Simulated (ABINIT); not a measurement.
# How the form of the self-energy moves the gap of BN (P6_3/mmc), part 2 of 2

Wanted: the gap of BN (P6_3/mmc) under several approximations, with cost.

ABINIT 10.8.3; PBE and many-body steps on it, plane waves. Known limits of the many-body steps: not at the basis limit; coarse k mesh.

So far. Step 5 (G0W0, Hybertsen-Louie plasmon pole): Against G0W0 in ABINIT (6×6×4 mesh, 115 bands, screening to 190.5 eV, Godby-Needs plasmon pole), the gap moves by +0.250 eV. Step 6 (G0W0, von der Linden-Horsch plasmon pole): Against G0W0 in ABINIT (6×6×4 mesh, 115 bands, screening to 190.5 eV, Godby-Needs plasmon pole), the gap moves by −0.004 eV.

## 7. G0W0, Engel-Farid plasmon pole

Level of this step: G0W0 on PBE, plane waves, norm-conserving pseudopotentials (ABINIT).

Contents of run.abi:

```
acell 3*1.0 Angstrom
rprim 
  2.503989999987 0.000000000003 0.000000000000
  -1.251994999996 2.168518950810 0.000000000000
  0.000000000000 0.000000000000 6.661200000000
ntypat 2
znucl 5 7
natom 4
typat 1 1 2 2
xred 
  0.333333333333 0.666666666667 0.250000000000
  0.666666666667 0.333333333333 0.750000000000
  0.333333333333 0.666666666667 0.750000000000
  0.666666666667 0.333333333333 0.250000000000
pp_dirpath "pseudos"
pseudos "B.upf, N.upf"
ecut 36
ngkpt 6 6 4
nshiftk 1
shiftk 0 0 0
kptopt 1
chksymbreak 0
istwfk *1
occopt 1
irdwfk 1
optdriver 4
nband 115
gwcalctyp 0
ecutsigx 36
symsigma 1
nkptgw 3
kptgw 
  0.3333333333 0.3333333333 0.5000000000
  0.5000000000 0.0000000000 0.0000000000
  0.0000000000 0.0000000000 0.0000000000
bdgw 
  7 10
  7 10
  7 10
ecuteps 7
irdscr 1
ppmodel 4
indata_prefix "in"
outdata_prefix "out"
tmpdata_prefix "tmp"
```

Started as:

```console
OMP_NUM_THREADS=1 mpirun -n 8 abinit run.abi > log
```

Output:

```text
.Version 10.8.3 of ABINIT. v10.8.2 released Aug 2026.

 Symmetries : space group P6_3/m m c (#194); Bravais hP (primitive hexag.)
[... echo of the input left out ...]
== DATASET  1 ==================================================================
-   mpi_nproc: 8, omp_nthreads: 1 (-1 if OMP is not activated)

--- !DatasetInfo
iteration_state: {dtset: 1, }
dimensions: {natom: 4, nkpt: 21, mband: 115, nsppol: 1, nspinor: 1, nspden: 1, mpw: 2542, }
cutoff_energies: {ecut:  36.0, pawecutdg:  -1.0, }
[...]
Band     E0 <VxcDFT>   SigX SigC(E0)      Z dSigC/dE  Sig(E)    E-E0       E
[...]
9   8.056  -8.607  -4.485  -3.903   0.868  -0.152  -8.417   0.190   8.247
       10  13.045 -13.671  -7.109  -4.987   0.822  -0.216 -12.376   1.294  14.339

== END DATASET(S) ==============================================================
================================================================================

 -outvars: echo values of variables after computation  --------
           etotal      0.0000000000E+00
            nband         115
             nkpt          21
          spgroup         194
 [... the other variables as echoed above ...]

 Calculation completed.
```

Elapsed: 21 s, on 8 MPI ranks of Arm Neoverse V1, shared host; peak memory 1.4 GiB.

Numbers from this step:

| Item | Value |
| --- | --- |
| G0W0 gap on the points computed | 5.848 eV |
| starting gap on the mesh | 4.314 eV |
| k of the valence top | 0.3333, 0.3333, 0.5 |
| k of the conduction bottom | 0.5, 0, 0 |
| least direct G0W0 gap on the computed points | 6.319 eV |

Against G0W0 in ABINIT (6×6×4 mesh, 115 bands, screening to 190.5 eV, Godby-Needs plasmon pole), the gap moves by +0.081 eV.

## 8. One-shot Hartree-Fock

This step: one-shot Hartree-Fock on PBE, plane waves, norm-conserving pseudopotentials.

run.abi: that of step 7 with these lines changed.

```diff
@@ -26,4 +26,4 @@
 optdriver 4
-nband 115
-gwcalctyp 0
+nband 12
+gwcalctyp 5
 ecutsigx 36
@@ -39,5 +39,4 @@
   7 10
-ecuteps 7
-irdscr 1
-ppmodel 4
+ixc_sigma 40
+fftgw 31
 indata_prefix "in"
```

Started as:

```console
OMP_NUM_THREADS=1 mpirun -n 6 abinit run.abi > log
```

Output:

```text
.Version 10.8.3 of ABINIT. v10.8.2 released Aug 2026.

 Symmetries : space group P6_3/m m c (#194); Bravais hP (primitive hexag.)
[... echo of the input left out ...]
== DATASET  1 ==================================================================
-   mpi_nproc: 6, omp_nthreads: 1 (-1 if OMP is not activated)

--- !DatasetInfo
iteration_state: {dtset: 1, }
dimensions: {natom: 4, nkpt: 21, mband: 12, nsppol: 1, nspinor: 1, nspden: 1, mpw: 2542, }
cutoff_energies: {ecut:  36.0, pawecutdg:  -1.0, }
[...]
Band     E0 <VxcDFT>   SigX SigC(E0)      Z dSigC/dE  Sig(E)    E-E0       E
[...]
9   8.056  -8.607  -4.485   0.000   1.000   0.000  -4.485   4.123  12.179
       10  13.045 -13.671  -7.109   0.000   1.000   0.000  -7.109   6.562  19.607

== END DATASET(S) ==============================================================
================================================================================

 -outvars: echo values of variables after computation  --------
           etotal      0.0000000000E+00
            nband          12
             nkpt          21
          spgroup         194
 [... the other variables as echoed above ...]

 Calculation completed.
```

Wall time 4.2 s (6 MPI ranks); peak memory 0.68 GiB; 21 s of CPU time.

Numbers from this step:

```yaml
quasiparticle_gap_on_the_points_computed: 12.52 eV
starting_gap_on_the_mesh: 4.314 eV
k_of_the_valence_top: 0.3333, 0.3333, 0.5
k_of_the_conduction_bottom: 0.5, 0, 0
least_direct_quasiparticle_gap_on_the_computed_points: 13.17 eV
```

Against G0W0 in ABINIT (6×6×4 mesh, 115 bands, screening to 190.5 eV, Godby-Needs plasmon pole), the gap moves by +6.749 eV.

## 9. Screening, 6×6×4 mesh, 115 bands, screening to 190.5 eV

This step: RPA screening on PBE, plane waves, norm-conserving pseudopotentials.

run.abi: that of step 8 with these lines changed.

```diff
@@ -25,18 +25,14 @@
 irdwfk 1
-optdriver 4
-nband 12
-gwcalctyp 5
-ecutsigx 36
-symsigma 1
-nkptgw 3
-kptgw 
-  0.3333333333 0.3333333333 0.5000000000
-  0.5000000000 0.0000000000 0.0000000000
-  0.0000000000 0.0000000000 0.0000000000
-bdgw 
-  7 10
-  7 10
-  7 10
-ixc_sigma 40
-fftgw 31
+optdriver 3
+nband 115
+ecuteps 7
+inclvkb 2
+awtr 1
+symchi 1
+gwcalctyp 2
+nfreqre 16
+freqremax 40 eV
+nfreqim 8
+spmeth 1
+nomegasf 120
 indata_prefix "in"
```

Started as:

```console
OMP_NUM_THREADS=1 mpirun -n 8 abinit run.abi > log
```

Output:

```text
.Version 10.8.3 of ABINIT. v10.8.2 released Aug 2026.

 Symmetries : space group P6_3/m m c (#194); Bravais hP (primitive hexag.)
[... echo of the input left out ...]
== DATASET  1 ==================================================================
-   mpi_nproc: 8, omp_nthreads: 1 (-1 if OMP is not activated)

--- !DatasetInfo
iteration_state: {dtset: 1, }
dimensions: {natom: 4, nkpt: 21, mband: 115, nsppol: 1, nspinor: 1, nspden: 1, mpw: 2542, }
cutoff_energies: {ecut:  36.0, pawecutdg:  -1.0, }
electrons: {nelect:   1.60000000E+01, charge:   0.00000000E+00, occopt:   1.00000000E+00, tsmear:   1.00000000E-02, }

 SCREENING: Calculation of the susceptibility and dielectric matrices

 Based on a program developped by R.W. Godby, V. Olevano, G. Onida, and L. Reining.
 Incorporated in ABINIT by V. Olevano, G.-M. Rignanese, and M. Torrent.
.Using double precision arithmetic ; gwpc =  8

[... cell and pseudopotentials left out ...]
--------------------------------------------------------------------------------

 ==== K-mesh for the wavefunctions ====
 Number of points in the irreducible wedge :    21
[... list of points left out ...]
 Together with 24 symmetry operations and time-reversal symmetry
 yields   144 points in the full Brillouin Zone.

 ==== Q-mesh for the screening function ====
 Number of points in the irreducible wedge :    21
[... list of points left out ...]
 Together with 24 symmetry operations and time-reversal symmetry
 yields   144 points in the full Brillouin Zone.

 setmesh: FFT mesh size selected  =    15x   15x   50
          total number of points  =        11250

 vcoul_init : cutoff-mode = AUXILIARY_FUNCTION
 q-points for optical limit:   1
     1)      0.000010    0.000020    0.000030

- screening: taking advantage of time-reversal symmetry
- Maximum band index for partially occupied states nbvw = 8
- Remaining bands to be divided among processors   nbcw = 107
- Number of bands treated by each node ~13

 Number of electrons calculated from density =   16.0000; Expected =   16.0000
 average of density, n =  0.065550
 r_s =    1.5386
 omega_plasma =   24.6969 [eV]

 calculating chi0 at frequencies [eV] :
  1    0.000000E+00    0.000000E+00
  2    2.666667E+00    0.000000E+00
  3    5.333333E+00    0.000000E+00
[...]
23    0.000000E+00    6.289881E+01
 24    0.000000E+00    8.856221E+01

--------------------------------------------------------------------------------
  q-point number  1        q = ( 0.000000, 0.000000, 0.000000) [r.l.u.]
--------------------------------------------------------------------------------
[... chi0 elements left out ...]
  [... further frequencies ...]

 No. of calculated frequencies >  15, stop printing
 For q-point:  0.000010 0.000020 0.000030
  dielectric constant =   4.2524
  dielectric constant without local fields =   4.5801

  Average fulfillment of the sum rule on Im[epsilon] for q-point    1 :     86.86  [%]
[... wings left out ...]
  q-point number  2        q = ( 0.166667, 0.000000, 0.000000) [r.l.u.]
--------------------------------------------------------------------------------
[... chi0 elements left out ...]
  [... further frequencies ...]

 No. of calculated frequencies >  15, stop printing
  Average fulfillment of the sum rule on Im[epsilon] for q-point    2 :     91.97  [%]

 [... 19 further q-points ...]
```

The job ended after 3.9 min (8 MPI ranks; peak memory 1.7 GiB).

Numbers from this step:

| Property | Result |
| --- | --- |
| ε∞ with local fields, on this mesh, along the program's q direction | 4.252 |
| the same without local fields | 4.580 |
| plasma frequency | 24.70 eV |
| plane waves in the screening matrix | 213 |

## 10. G0W0, contour deformation

This step: G0W0 on PBE, plane waves, norm-conserving pseudopotentials.

run.abi: that of step 9 with these lines changed.

```diff
@@ -25,14 +25,18 @@
 irdwfk 1
-optdriver 3
+optdriver 4
 nband 115
+gwcalctyp 2
+ecutsigx 36
+symsigma 1
+nkptgw 3
+kptgw 
+  0.3333333333 0.3333333333 0.5000000000
+  0.5000000000 0.0000000000 0.0000000000
+  0.0000000000 0.0000000000 0.0000000000
+bdgw 
+  7 10
+  7 10
+  7 10
 ecuteps 7
-inclvkb 2
-awtr 1
-symchi 1
-gwcalctyp 2
-nfreqre 16
-freqremax 40 eV
-nfreqim 8
-spmeth 1
-nomegasf 120
+irdscr 1
 indata_prefix "in"
```

Output:

```text
.Version 10.8.3 of ABINIT. v10.8.2 released Aug 2026.

 Symmetries : space group P6_3/m m c (#194); Bravais hP (primitive hexag.)
[... echo of the input left out ...]
== DATASET  1 ==================================================================
-   mpi_nproc: 8, omp_nthreads: 1 (-1 if OMP is not activated)

--- !DatasetInfo
iteration_state: {dtset: 1, }
dimensions: {natom: 4, nkpt: 21, mband: 115, nsppol: 1, nspinor: 1, nspden: 1, mpw: 2542, }
cutoff_energies: {ecut:  36.0, pawecutdg:  -1.0, }
[...]
Band     E0 <VxcDFT>   SigX SigC(E0)      Z dSigC/dE  Sig(E)    E-E0       E
[...]
10  13.045 -13.671  -7.109  -5.008   0.751  -0.332 -12.504   1.166  14.211
       10   0.000   0.000   0.000  -0.036   0.000   0.000  -0.027  -0.027  -0.027

== END DATASET(S) ==============================================================
================================================================================

 -outvars: echo values of variables after computation  --------
           etotal      0.0000000000E+00
            nband         115
             nkpt          21
          spgroup         194
 [... the other variables as echoed above ...]

 Calculation completed.
```

It took 29 s on 8 MPI ranks; peak memory 1.9 GiB; 3.1 min of CPU time.

This step gave:

```yaml
g0w0_gap_on_the_points_computed: 5.784 eV
starting_gap_on_the_mesh: 4.314 eV
k_of_the_valence_top: 0.3333, 0.3333, 0.5
k_of_the_conduction_bottom: 0.5, 0, 0
least_direct_g0w0_gap_on_the_computed_points: 6.248 eV
```

Against G0W0 in ABINIT (6×6×4 mesh, 115 bands, screening to 190.5 eV, Godby-Needs plasmon pole), the gap moves by +0.017 eV.

## 11. Side by side

Times are wall times on the hardware named with each run, good to a factor of about two. A run's time includes the screening step that it read.

| run | mesh | bands | screening cutoff (eV) | DFT gap (eV) | gap on the mesh (eV) | direct (eV) | ε∞ used | time |
| --- | --- | --- | --- | --- | --- | --- | --- | --- |
| G0W0, Godby-Needs plasmon pole | 6×6×4 | 115 | 190.5 | 4.314 | 5.767 | 6.243 | 4.22 | 2.5 min |
| G0W0, Hybertsen-Louie plasmon pole | 6×6×4 | 115 | 190.5 | 4.314 | 6.017 | 6.512 | 4.22 | 2.3 min |
| G0W0, von der Linden-Horsch plasmon pole | 6×6×4 | 115 | 190.5 | 4.314 | 5.763 | 6.252 | 4.22 | 2.3 min |
| G0W0, Engel-Farid plasmon pole | 6×6×4 | 115 | 190.5 | 4.314 | 5.848 | 6.319 | 4.22 | 2.4 min |
| one-shot Hartree-Fock | 6×6×4 | - | - | 4.314 | 12.516 | 13.169 | - | 4.2 s |
| G0W0, contour deformation | 6×6×4 | 115 | 190.5 | 4.314 | 5.784 | 6.248 | 4.25 | 4.4 min |

## 12. Summary of results

| Item | Value |
| --- | --- |
| G0W0, Godby-Needs plasmon pole | 5.767 eV |
| G0W0, Hybertsen-Louie plasmon pole | 6.017 eV |
| G0W0, von der Linden-Horsch plasmon pole | 5.763 eV |
| G0W0, Engel-Farid plasmon pole | 5.848 eV |
| one-shot Hartree-Fock | 12.516 eV |
| G0W0, contour deformation | 5.784 eV |
| known limits | not at the basis limit; coarse k mesh |

**Reading.** G0W0, Hybertsen-Louie plasmon pole: +0.250 eV against G0W0, Godby-Needs plasmon pole. G0W0, von der Linden-Horsch plasmon pole: −0.004 eV against G0W0, Godby-Needs plasmon pole. G0W0, Engel-Farid plasmon pole: +0.081 eV against G0W0, Godby-Needs plasmon pole. One-shot Hartree-Fock: +6.749 eV against G0W0, Godby-Needs plasmon pole. G0W0, contour deformation: +0.017 eV against G0W0, Godby-Needs plasmon pole. Bare exchange alone opens the gap to 12.52 eV; against G0W0, correlation takes back 6.75 eV. Against experiment, by G0W0, Godby-Needs plasmon pole: the gap of 5.77 eV lies −0.21 eV from the measured 5.98 eV (exciton, quoted 2008). An exciton line or allowed optical edge lies below the quasiparticle gap by the binding energy; a forbidden edge can push the onset above it. These are gaps on the mesh, at modest bands and cutoff. The calculation has static nuclei and no excitons; a measured gap holds zero-point and thermal motion, which mostly lowers it. Bands and cutoff are finite, so the gap is not at the basis limit. The miss can reach some tenths of an eV and take either sign; the mesh is an error of its own. In the G0W0 runs levels were corrected at 3 k points alone, so a gap called «on the mesh» is the least over those, and an edge elsewhere would be missed. The 6×6×4 mesh is coarse for this cell, which bears on the long-range parts of exchange and screening.

[Paths, hosts, dates, memory and timing lines, banners, echoed tables and standing remarks are left out of the program output.]

[Logs are printed without paths, hosts, clocks, repeated set-up lines and the standing remarks that a program may print on its own settings, such as how far it seeks lower states.]

[Runs of the session that timed out or met a known fault of the program may be left out.]

[Hosts, paths, dates, database ids (printed as entryN), source tags and the programs' standing remarks are cut or masked in the printed files.]

[G0W0 gaps are taken among the corrected bands and points alone; a level outside them can change the order at an edge.]

[Where the unnamed code stands beside ABINIT at settings called matched, ABINIT's density can come from a denser mesh and the files from another edition; pairs whose starting gaps differed by over 0.03 eV were left out, so agreement reads better than it is.]
